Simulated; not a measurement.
# Cd_Ca in CaO (Fm-3m), charge 0

Aim: the structure, spin and electronic states of Cd_Ca in CaO (Fm-3m) with charge 0. The model is a cell of 54 host atoms with 1 Ca taken out and 1 Cd put in.

Main program and level: unnamed code; plane-wave PAW DFT, r2SCAN; relaxation and single points of a defect supercell.

### Step 1. Set-up

The cell holds 54 atoms: 26 Ca, 27 O and 1 Cd. Its edges and angles: a = 10.173 Å, b = 10.173 Å, c = 10.173 Å, α = 60.0°, β = 60.0°, γ = 60.0°. It derives from CaO (space group Fm-3m). Nearest the centre at fractional (0.667, 0.667, 0.333): Cd51 at 0.00 Å, O28 at 2.40 Å, O44 at 2.40 Å, O32 at 2.40 Å, O34 at 2.40 Å, O46 at 2.40 Å, O50 at 2.40 Å, Ca21 at 3.39 Å.

Known beforehand: the electronic dielectric constant, 3.85, and the static one, 16.67, computed on the host (DFPT, PBEsol, on the r2SCAN cell), and a cell off the functional's own equilibrium shifts the ionic part.

The cell's shortest repeat is 10.2 Å.

### Step 2. Relaxation, r2SCAN

Each atom starts 0.05 Å or so off its site in a random direction: a symmetric start keeps its symmetry, and would miss off-centre moves and Jahn–Teller distortions. Forces are taken at one point at (¼, ¼, ¼).

Contents of q0.relax/input.yaml:

```yaml
crystal:
  lattice:
    - [0.0, 7.19307716, 7.19307716]
    - [7.19307716, 0.0, 7.19307716]
    - [7.19307716, 7.19307716, 0.0]
  atoms:
    - { symbol: Ca, position: [0.0, 0.0, 0.0] }
    - { symbol: O, position: [0.16666667, 0.16666667, 0.16666667] }
    - { symbol: Ca, position: [0.0, 0.0, 0.33333333] }
    - { symbol: O, position: [0.16666667, 0.16666667, 0.5] }
    - { symbol: Ca, position: [0.0, 0.0, 0.66666667] }
    - { symbol: O, position: [0.16666667, 0.16666667, 0.83333333] }
    - { symbol: Ca, position: [0.0, 0.33333333, 0.0] }
    - { symbol: O, position: [0.16666667, 0.5, 0.16666667] }
    - { symbol: Ca, position: [0.0, 0.33333333, 0.33333333] }
    - { symbol: O, position: [0.16666667, 0.5, 0.5] }
    - { symbol: Ca, position: [0.0, 0.33333333, 0.66666667] }
    - { symbol: O, position: [0.16666667, 0.5, 0.83333333] }
    - { symbol: Ca, position: [0.0, 0.66666667, 0.0] }
    - { symbol: O, position: [0.16666667, 0.83333333, 0.16666667] }
    - { symbol: Ca, position: [0.0, 0.66666667, 0.33333333] }
    - { symbol: O, position: [0.16666667, 0.83333333, 0.5] }
    - { symbol: Ca, position: [0.0, 0.66666667, 0.66666667] }
    - { symbol: O, position: [0.16666667, 0.83333333, 0.83333333] }
    - { symbol: Ca, position: [0.33333333, 0.0, 0.0] }
    - { symbol: O, position: [0.5, 0.16666667, 0.16666667] }
    - { symbol: Ca, position: [0.33333333, 0.0, 0.33333333] }
    - { symbol: O, position: [0.5, 0.16666667, 0.5] }
    - { symbol: Ca, position: [0.33333333, 0.0, 0.66666667] }
    - { symbol: O, position: [0.5, 0.16666667, 0.83333333] }
    - { symbol: Ca, position: [0.33333333, 0.33333333, 0.0] }
    - { symbol: O, position: [0.5, 0.5, 0.16666667] }
    - { symbol: Ca, position: [0.33333333, 0.33333333, 0.33333333] }
    - { symbol: O, position: [0.5, 0.5, 0.5] }
    - { symbol: Ca, position: [0.33333333, 0.33333333, 0.66666667] }
    - { symbol: O, position: [0.5, 0.5, 0.83333333] }
    - { symbol: Ca, position: [0.33333333, 0.66666667, 0.0] }
    - { symbol: O, position: [0.5, 0.83333333, 0.16666667] }
    - { symbol: Ca, position: [0.33333333, 0.66666667, 0.33333333] }
    - { symbol: O, position: [0.5, 0.83333333, 0.5] }
    - { symbol: Ca, position: [0.33333333, 0.66666667, 0.66666667] }
    - { symbol: O, position: [0.5, 0.83333333, 0.83333333] }
    - { symbol: Ca, position: [0.66666667, 0.0, 0.0] }
    - { symbol: O, position: [0.83333333, 0.16666667, 0.16666667] }
    - { symbol: Ca, position: [0.66666667, 0.0, 0.33333333] }
    - { symbol: O, position: [0.83333333, 0.16666667, 0.5] }
    - { symbol: Ca, position: [0.66666667, 0.0, 0.66666667] }
    - { symbol: O, position: [0.83333333, 0.16666667, 0.83333333] }
    - { symbol: Ca, position: [0.66666667, 0.33333333, 0.0] }
    - { symbol: O, position: [0.83333333, 0.5, 0.16666667] }
    - { symbol: Ca, position: [0.66666667, 0.33333333, 0.33333333] }
    - { symbol: O, position: [0.83333333, 0.5, 0.5] }
    - { symbol: Ca, position: [0.66666667, 0.33333333, 0.66666667] }
    - { symbol: O, position: [0.83333333, 0.5, 0.83333333] }
    - { symbol: Ca, position: [0.66666667, 0.66666667, 0.0] }
    - { symbol: O, position: [0.83333333, 0.83333333, 0.16666667] }
    - { symbol: Cd, position: [0.66666667, 0.66666667, 0.33333333] }
    - { symbol: O, position: [0.83333333, 0.83333333, 0.5] }
    - { symbol: Ca, position: [0.66666667, 0.66666667, 0.66666667] }
    - { symbol: O, position: [0.83333333, 0.83333333, 0.83333333] }
  host:
    repeats: [3, 3, 3]
    atoms:
      - { symbol: Ca, position: [0.0, 0.0, 0.0] }
      - { symbol: O, position: [0.5, 0.5, 0.5] }
basis:
  ecutwfc: 500
  xc_grid: 2
hamiltonian:
  xc: r2scan
  pseudopotentials: { kind: paw, paw: { folder: soft_1 } }
kpoints:
  mp_grid: { grid: [1, 1, 1], shift: [0.25, 0.25, 0.25] }
scf:
  occupations: { method: fixed }
  max_iter: 60
output:
  forces: true
  charged_corrections:
    epsilon: 3.85
    static_epsilon: 16.67
    defect_position: [0.666667, 0.666667, 0.333333]
relax:
  f_tol: 0.02
  max_steps: 80
  random_displacement: { amplitude: 0.05, seed: 8339 }
checkpoint:
  write: "../q0.relax.run"
  compress: false
  write_wavefunctions: true
  write_every: 100000
```

On the command line:

```bash
> dft run input.yaml --threads 4 --pin off --max-ram 15073MiB --backend cpu --events-out ev --progress --plain --runs-dir out
```

Numbers of over 12 decimals in the logs are rounded to 6 here.

The log of the run:

```text
[... repeated set-up lines and file paths are left out, and long positions are rounded to six places ...]
Engine: dft, aarch64-unknown-linux-gnu
Pseudopotentials: kind: paw
Pseudopotential: Ca, paw, valence charge 10, recommended cutoff 500 eV (meta_gga), soft_1/Ca.paw
Pseudopotential: O, paw, valence charge 6, recommended cutoff 500 eV (meta_gga), soft_1/O.paw
Pseudopotential: Cd, paw, valence charge 20, recommended cutoff 500 eV (meta_gga), soft_1/Cd.paw
Functional definition: r2SCAN
  parameter k0 = 0.174
  parameter k1 = 0.065
  parameter a1 = 4.9479
  exchange = r2scan_x(k0 = k0, k1 = k1, a1 = a1)
  correlation = r2scan_c
Crystal: 54 atoms, lattice volume = 744.345 Å³
Basis set: ecut = 500 eV, 18883 PW (Γ), exchange–correlation on 150×150×150 points (8 copies of the dense FFT grid, shifted against one another)
Bands: 275, of which v1, the nominal top of the filled ones, is band 221 counted from 1 (220 counted from 0)
Symmetry: 1 space group operations
k-points: 1
Non-local potential: Ca, projectors of the file, l = 0: 3, l = 1: 2, l = 2: 2
Non-local potential: O, projectors of the file, l = 0: 2, l = 1: 2, l = 2: 1
Non-local potential: Cd, projectors of the file, l = 0: 3, l = 1: 2, l = 2: 2, l = 3: 1
PAW form: soft (Blöchl's): semilocal exchange-correlation on the pseudo side does not see the compensation charge
PAW frozen core: Ca, regenerated for the run's functional (the file was generated under x = pbe(κ = 0.804, μ = 0.219515), c = pbe(β = 0.066725))
PAW frozen core: O, regenerated for the run's functional (the file was generated under x = pbe(κ = 0.804, μ = 0.219515), c = pbe(β = 0.066725))
PAW frozen core: Cd, regenerated for the run's functional (the file was generated under x = pbe(κ = 0.804, μ = 0.219515), c = pbe(β = 0.066725))
PAW one-centre angular grid: Ca, 302 points (default); XC on 160 Gauss nodes
PAW one-centre angular grid: O, 302 points (default); XC on 160 Gauss nodes
PAW one-centre angular grid: Cd, 590 points (default); XC on 160 Gauss nodes
Initial density: superposition of atomic densities (chi_scale 0.1, normalization cell, long waves kept (reshape's long-wave potential 0.06 eV rms))
Initial wavefunctions: pseudopotential atomic-orbital guess
Functional: x = r2scan, c = r2scan; τ floored in thin density (d = 2e-4 eV/Å³)
SCF iter   1: F=—  HF=-71087.253388 eV  |F-HF|=—  |Δ(HF+E_count)|=         —  Δρ=8.71e-2  dr2=5.10e1  dr2_τ=1.17e0  ethr=3.10e-3  ⟨swp⟩=5.0  Hψ=852  notcnv=0  defer=54
preconditioner: auto → Resta (q_TF=auto, 2.501 Å⁻¹)  ε∞=3.2  [insulator: Δε(μ)=2.738 eV  Ē_g=17.878 eV  n_scr=180 (ndim 8)  ℏωp=26.6 eV  f_vac=0.000  ε∞_Penn≈3.2]
SCF iter   2: F=—  HF=-71081.955290 eV  |F-HF|=—  |Δ(HF+E_count)|=    5.30e0  Δρ=3.56e-2  dr2=1.09e1  dr2_τ=1.55e0  ethr=3.10e-3  ⟨swp⟩=2.0  Hψ=519  notcnv=0  defer=51
SCF iter   3: F=—  HF=-71081.580725 eV  |F-HF|=—  |Δ(HF+E_count)|=   3.75e-1  Δρ=1.79e-2  dr2=2.51e0  dr2_τ=1.80e-1  ethr=2.46e-3  ⟨swp⟩=2.0  Hψ=382  notcnv=0  defer=51
SCF iter   4: F=—  HF=-71082.373454 eV  |F-HF|=—  |Δ(HF+E_count)|=   7.93e-1  Δρ=5.49e-3  dr2=2.27e-1  dr2_τ=1.25e-2  ethr=5.67e-4  ⟨swp⟩=3.0  Hψ=519  notcnv=0  defer=51
SCF iter   5: F=—  HF=-71082.421794 eV  |F-HF|=—  |Δ(HF+E_count)|=   4.83e-2  Δρ=2.30e-3  dr2=3.23e-2  dr2_τ=3.74e-3  ethr=5.13e-5  ⟨swp⟩=4.0  Hψ=400  notcnv=0  defer=52
SCF iter   6: F=—  HF=-71082.416817 eV  |F-HF|=—  |Δ(HF+E_count)|=   4.98e-3  Δρ=4.51e-4  dr2=1.01e-3  dr2_τ=1.52e-4  ethr=7.32e-6  ⟨swp⟩=2.0  Hψ=343  notcnv=0  defer=52
SCF iter   7: F=—  HF=-71082.419313 eV  |F-HF|=—  |Δ(HF+E_count)|=   2.50e-3  Δρ=1.41e-4  dr2=9.78e-5  dr2_τ=1.29e-5  ethr=2.29e-7  ⟨swp⟩=2.0  Hψ=498  notcnv=0  defer=52
SCF iter   8: F=—  HF=-71082.419324 eV  |F-HF|=—  |Δ(HF+E_count)|=   1.01e-5  Δρ=4.78e-5  dr2=1.21e-5  dr2_τ=1.74e-6  ethr=2.21e-8  ⟨swp⟩=2.0  Hψ=449  notcnv=0  defer=52
SCF iter   9: F=-71082.419323 eV  HF=-71082.419324 eV  |F-HF|=4.09e-7  |Δ(HF+E_count)|=   5.09e-8  Δρ=1.50e-5  dr2=1.18e-6  dr2_τ=1.86e-7  ethr=2.26e-9  ⟨swp⟩=4.0  Hψ=623  notcnv=0
SCF 1 converged in 9 iterations: F = -71082.419323 eV  dr2 = 1.18e-6
  greatest PAW one-centre occupation: 1.001 electrons in one spin orbital (limit 2), on the Cd atom at site 50 (counted from 0), in its partial waves of l = 0
relax step   1: F+E_penalty+E_count = -71082.41932317 eV  Δ(F+E_penalty+E_count) = +0.000e0 eV  max|allowed force component| = 6.495e-1 eV/Å  Δτ_max = 0.0000 Å  (9 SCF iters, dr2 threshold 1.00e-5 eV, accepted)
[... the SCF cycles and remarks between the steps are left out from here to the last step ...]
relax step   2: F+E_penalty+E_count = -71082.29753270 eV  Δ(F+E_penalty+E_count) = +1.218e-1 eV  max|allowed force component| = 1.246e0 eV/Å  Δτ_max = 0.1450 Å  (7 SCF iters, dr2 threshold 2.64e-5 eV, rejected (line search))
relax step   3: F+E_penalty+E_count = -71082.98557488 eV  Δ(F+E_penalty+E_count) = -5.663e-1 eV  max|allowed force component| = 3.865e-2 eV/Å  Δτ_max = 0.0681 Å  (9 SCF iters, accepted)
SCF iter   1: F=—  HF=-71082.983525 eV  |F-HF|=—  |Δ(HF+E_count)|=         —  Δρ=3.15e-4  dr2=4.94e-4  dr2_τ=9.11e-3  ethr=2.17e-6  ⟨swp⟩=5.0  Hψ=511  notcnv=0  defer=52
SCF iter   2: F=—  HF=-71082.984895 eV  |F-HF|=—  |Δ(HF+E_count)|=   1.37e-3  Δρ=1.48e-4  dr2=1.30e-4  dr2_τ=1.40e-5  ethr=1.12e-7  ⟨swp⟩=2.0  Hψ=518  notcnv=0  defer=52
SCF iter   3: F=—  HF=-71082.984904 eV  |F-HF|=—  |Δ(HF+E_count)|=   9.36e-6  Δρ=7.26e-5  dr2=3.05e-5  dr2_τ=5.05e-6  ethr=2.94e-8  ⟨swp⟩=2.0  Hψ=449  notcnv=0  defer=47
SCF iter   4: F=—  HF=-71082.986255 eV  |F-HF|=—  |Δ(HF+E_count)|=   1.35e-3  Δρ=2.11e-5  dr2=1.99e-6  dr2_τ=4.68e-7  ethr=6.90e-9  ⟨swp⟩=2.0  Hψ=341  notcnv=0  defer=47
SCF iter   5: F=—  HF=-71082.986256 eV  |F-HF|=—  |Δ(HF+E_count)|=   1.26e-6  Δρ=7.13e-6  dr2=2.50e-7  dr2_τ=4.88e-8  ethr=4.51e-10  ⟨swp⟩=3.0  Hψ=449  notcnv=0  defer=47
SCF iter   6: F=-71082.986257 eV  HF=-71082.986257 eV  |F-HF|=7.81e-9  |Δ(HF+E_count)|=   1.71e-7  Δρ=2.75e-6  dr2=3.74e-8  dr2_τ=5.41e-9  ethr=2.26e-11  ⟨swp⟩=4.0  Hψ=729  notcnv=0
SCF 4 converged in 6 iterations: F = -71082.986257 eV  dr2 = 3.74e-8
relax step   4: F+E_penalty+E_count = -71082.98625665 eV  Δ(F+E_penalty+E_count) = -6.818e-4 eV  max|allowed force component| = 6.105e-3 eV/Å  Δτ_max = 0.0068 Å  (6 SCF iters, accepted)
NSCF: frozen V_eff on 1 k-points
the band table was solved once a step of the walk had ended and its energy, with any forces and stress, was formed, with the checks that follow a solve (1247 applications of the Hamiltonian). They found nothing against the state; [...]
iter 1 solved again at ethr=8.44e-12 eV; its pass at ethr=3.10e-3 eV (dr2=3.73e-8 eV) is discarded
SCF iter   1: F=—  HF=-71082.986257 eV  |F-HF|=—  |Δ(HF+E_count)|=         —  Δρ=2.75e-6  dr2=3.75e-8  dr2_τ=5.41e-9  ethr=8.44e-12  ⟨swp⟩=1.0  Hψ=766  notcnv=0
SCF iter   2: F=-71082.986257 eV  HF=-71082.986257 eV  |F-HF|=3.89e-9  |Δ(HF+E_count)|=   4.13e-9  Δρ=1.22e-6  dr2=6.25e-9  dr2_τ=1.69e-9  ethr=8.44e-12  ⟨swp⟩=3.0  Hψ=613  notcnv=0
SCF 5 converged in 2 iterations: F = -71082.986257 eV  dr2 = 6.25e-9
NSCF: frozen V_eff on 1 k-points
the band table was solved once a step of the walk had ended and its energy, with any forces and stress, was formed, with the checks that follow a solve (881 applications of the Hamiltonian). They found nothing against the state; [...]
SCF converged after 2 iterations
Free energy (F): -71082.986257 eV
Harris-Foulkes:  -71082.986257 eV  (|F-HF|=3.89e-9)
Internal energy: -71082.986257 eV  (E = F + TS)
E sigma→0 (E₀):  -71082.986257 eV
Fermi energy:    7.493222 eV
--- Per-component energies (eV) ---
  E_band       = -3374.905571
  E_kinetic    = 11703.574083
  E_local      = -27137.416311  (includes V_loc(G=0)·N_el)
  E_nonlocal   = 3849.407195
  E_hartree    = 9533.159476
  E_xc         = -5423.686465
  E_vxc        = -7728.763745  (∫ρ·V_xc dr)
  E_paw        = -31218.656082  (= ΣΔE_a)
  E_vpaw       = -3604.289947  (= ΣTr[D̂ρ^β])
  E_aug_tail   = 0.007198  (compensation charges beyond the density's cutoff)
  E_vtau       = 476.256772  (kinetic-family band-sum trace: ∫τ·v_τ [+ j·A + Jᵃ·Aᵃ] dr)
  E_ewald      = -32382.210872
  E_core_change = -7.164479  (= ΣΔE_core)
  E_smearing   = -0.000000  (= −TS)
  E_closure    = 0.000000  (closes the sum)
  Σ components = -71082.986257   (vs F -71082.986257, Δ=0.00e0)
--- Forces (eV/Å), atoms counted from 1 ---
  atom   1  Ca     0.00109275     0.00069713    -0.00135027
  atom   2  O      0.00028681     0.00002216    -0.00124319
  [... 25 atoms left out ...]
  atom  28  O      0.00453038     0.00507961     0.00094567
  [... 3 atoms left out ...]
  atom  32  O      0.00600058     0.00271747     0.00321676
  atom  33  Ca     0.00308375     0.00000394    -0.00242283
  atom  34  O     -0.00193411    -0.00508325    -0.00512715
  atom  35  Ca     0.00114724     0.00036586    -0.00175812
  [... 8 atoms left out ...]
  atom  44  O      0.00295692     0.00606513     0.00214700
  atom  45  Ca     0.00001567     0.00356463    -0.00177106
  atom  46  O     -0.00540177    -0.00252157    -0.00518605
  [... 3 atoms left out ...]
  atom  50  O     -0.00346118    -0.00365392    -0.00447107
  atom  51  Cd     0.00129210     0.00083761    -0.00096983
  [... 3 atoms left out ...]
  max |Σ_I F_I| component: 6.75e-2 eV/Å
--- Band table (eV) ---
  k-point 0: bands = ["-95.2877", "-55.4629", "-55.4626", "-55.4625", [... 267 left out ...] "15.8881", "16.0200", "16.0260", "16.0261"]
--- Relaxed structure (4 steps of the walk, 3 accepted, 0 SCFs on fresh bases) ---
  F+E_penalty+E_count = -71082.98625665 eV   max|allowed force component| = 6.105e-3 eV/Å
  atoms:
    - { symbol: Ca, position: [-0.000107, -0.000113, 0.000365] }
    - { symbol: O, position: [0.166364, 0.166369, 0.167374] }
    [... 25 atoms left out ...]
    - { symbol: O, position: [0.498479, 0.498496, 0.501614] }
    [... 3 atoms left out ...]
    - { symbol: O, position: [0.498487, 0.833965, 0.166121] }
    - { symbol: Ca, position: [0.334078, 0.666290, 0.333959] }
    - { symbol: O, position: [0.498736, 0.834197, 0.501872] }
    - { symbol: Ca, position: [0.334087, 0.666337, 0.666265] }
    [... 8 atoms left out ...]
    - { symbol: O, position: [0.833963, 0.498506, 0.166108] }
    - { symbol: Ca, position: [0.666261, 0.334093, 0.333954] }
    - { symbol: O, position: [0.834194, 0.498731, 0.501892] }
    [... 3 atoms left out ...]
    - { symbol: O, position: [0.834222, 0.834232, 0.166356] }
    - { symbol: Cd, position: [0.666365, 0.666359, 0.333952] }
    [... 3 atoms left out ...]
```

Wall time 85 s (4 threads of Arm Neoverse V1, shared host); peak memory 2 GiB; 5.5 min of CPU time.

Relaxation path:

| step | energy less that of the first step (eV) | largest force component (eV/Å) |
| --- | --- | --- |
| 1 | 0.0000 | 0.6495 |
| 2 | 0.1218 | 1.2461 |
| 3 | -0.5663 | 0.0386 |
| 4 | -0.5669 | 0.0061 |

Relaxation step 2 was tried and not accepted.

The atoms that moved most (Å, from the sites as typed, ahead of the random displacement, the mean shift of all atoms taken out):

| atom | dx | dy | dz | length |
| --- | --- | --- | --- | --- |
| O50 | 0.002 | 0.002 | 0.018 | 0.018 |
| O46 | 0.002 | 0.017 | 0.002 | 0.018 |
| O44 | -0.017 | -0.002 | -0.002 | 0.017 |
| O32 | -0.002 | -0.017 | -0.002 | 0.017 |
| O34 | 0.017 | 0.002 | 0.002 | 0.017 |
| O28 | -0.002 | -0.002 | -0.017 | 0.017 |
| Ca9 | 0.008 | -0.008 | 0.000 | 0.011 |
| Ca21 | -0.008 | 0.008 | 0.000 | 0.011 |

The largest force component ends at 0.0061 eV/Å, within the tolerance of 0.02 eV/Å. The energy fell by 0.57 eV, counted from the randomly displaced start.

Neighbours of Cd51 at the end:

| atom | distance (Å) |
| --- | --- |
| O44 | 2.415 |
| O32 | 2.415 |
| O50 | 2.415 |
| O28 | 2.415 |
| O34 | 2.415 |
| O46 | 2.415 |
| Ca13 | 3.380 |
| Ca9 | 3.380 |
| Ca37 | 3.380 |
| Ca21 | 3.380 |
| Ca49 | 3.380 |
| Ca35 | 3.380 |
| Ca47 | 3.380 |
| Ca15 | 3.380 |
| Ca45 | 3.381 |
| Ca33 | 3.381 |

(Continued in part 2 of 2.)

[Logs are printed without paths, hosts, clocks, repeated set-up lines and the standing remarks that a program may print on its own settings, such as how far it seeks lower states.]

[Hosts, paths, dates, database ids (printed as entryN), source tags and the programs' standing remarks are cut or masked in the printed files.]

[A defect's name tells the site on which it was built; relaxed atoms can leave that site.]

[For some hosts the program warned that the k-mesh of the response run may be too coarse for force constants and the static dielectric constant; such warnings are not shown here.]
